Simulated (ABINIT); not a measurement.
AgBr (Fm-3m), treated twice.

The database entry behind the starting cell differs from later determinations by our own check (about 0.6 % short of the room-temperature cell), so it need not match the best structure at ambient conditions.

```xyz
2
Lattice="0.0000 2.8702 2.8702 2.8702 0.0000 2.8702 2.8702 2.8702 0.0000" Properties=species:S:1:pos:R:3 pbc="T T T"
Ag    0.0000    0.0000    0.0000
Br    2.8702    2.8702    2.8702
```

The cell and positions come from the Crystallography Open Database and are kept as given unless a step says otherwise.

The first (ABINIT, G0W0 on LDA, norm-conserving files, 4×4×4 mesh, 70 bands, screening to 141.5 eV, Godby-Needs plasmon pole) moved the gap on the mesh from 0.37 eV to 1.65 eV.

Q: What gap does the second give (ABINIT, one-shot COHSEX on LDA, norm-conserving files, 4×4×4 mesh, 70 bands, screening to 141.5 eV, static)?

2.25 eV, that is +0.61 eV from the first. The static limit lacks the factor Z and usually overshoots.

In the one-shot COHSEX run levels were corrected at 2 k points alone, so a gap called «on the mesh» is the least over those, and an edge elsewhere would be missed.

The 4×4×4 mesh is coarse for this cell, which bears on the long-range parts of exchange and screening.

Measured cost of this study's runs, whether or not they are used above (ABINIT, LDA, AgBr, 2 atoms, cutoff 39 Ha), all on 4 MPI ranks of Intel Xeon Platinum 8488C (Sapphire Rapids), shared host:

| run | k-mesh | bands | screening cutoff | frequencies | wall time |
| --- | --- | --- | --- | --- | --- |
| SCF | 6×6×6 | – | – | – | 10 s |
| states at fixed density | 4×4×4 | 162 | – | – | 78 s |
| screening | 4×4×4 | 70 | 5.2 Ha | plasmon pole | 29 s |
| G0W0 self-energy | 4×4×4 | 70 | 5.2 Ha | plasmon pole | 8 s |
| one-shot COHSEX self-energy | 4×4×4 | 70 | 5.2 Ha | – | 3.6 s |

Each time is that of one step. Some steps read the files of earlier runs, which need not all be listed here.

[Paths, hosts, dates, memory and timing lines, banners, echoed tables and standing remarks are left out of the program output.]

[Logs are printed without paths, hosts, clocks, repeated set-up lines and the standing remarks that a program may print on its own settings, such as how far it seeks lower states.]

[Runs of the session that timed out or met a known fault of the program may be left out.]

[Hosts, paths, dates, database ids (printed as entryN), source tags and the programs' standing remarks are cut or masked in the printed files.]

[G0W0 gaps are taken among the corrected bands and points alone; a level outside them can change the order at an edge.]

[Where the unnamed code stands beside ABINIT at settings called matched, ABINIT's density can come from a denser mesh and the files from another edition; pairs whose starting gaps differed by over 0.03 eV were left out, so agreement reads better than it is.]
